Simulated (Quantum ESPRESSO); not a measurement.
Records of electronic-structure calculations.

### LaNiO3: which magnetic order is lowest

It takes space group R-3c (No. 167, trigonal). The conventional cell has a = 5.454 Å, b = 5.454 Å, c = 13.106 Å, α = 90.00°, β = 90.00°, γ = 120.00°. Nearest to La lie 12 O at 2.47 to 2.98 Å. Nearest to Ni lie 6 O at 1.93 Å. Nearest to O lie 2 Ni at 1.93 Å and 4 La at 2.47 to 2.98 Å. Farther neighbours and most contacts between anions are not listed.

- method: LDA; plane waves with GBRV 1.5 LDA potentials, no spin-orbit coupling, projections on orthogonalised atomic orbitals (and 2 further levels or steps)
- program: Quantum ESPRESSO 7.5
- settings of one run: GBRV 1.5 LDA, cutoff 544.23 eV, 4×4×4 k-mesh, 65 bands, fermi-dirac occupations, smearing width 0.05 eV, collinear spin, SCF threshold 2.00e-8, starting moments 0 0 2 -2 0 0 0 0 0 0 μB
- cost: 4 runs, 4.3 min in all on 4 MPI ranks of Arm Neoverse V2, shared host (the runs of this entry)
- notes: No Hubbard term acts here. In such compounds local and semilocal functionals without one often delocalise the d electrons, and can shrink or lose moments and miss the size, sign and order of the couplings. The smearing term is large for its width, so states at the Fermi level are partly filled: at this level the cell is a metal or has a gap of a few widths at most.
- lowest state found: non-magnetic (from ferro ++ and antiferro +-)
- largest site moment: 0.00453 μB

The lowest state carries no moment, and no start kept one. This is the lowest of 2 collinear or spinless starts, no proof of the ground state.

[Hosts, paths, dates, database ids (printed as entryN), source tags and the programs' standing remarks are cut or masked in the printed files.]

[Where a cell is said to come from a database of computed structures, the database is the Materials Project.]
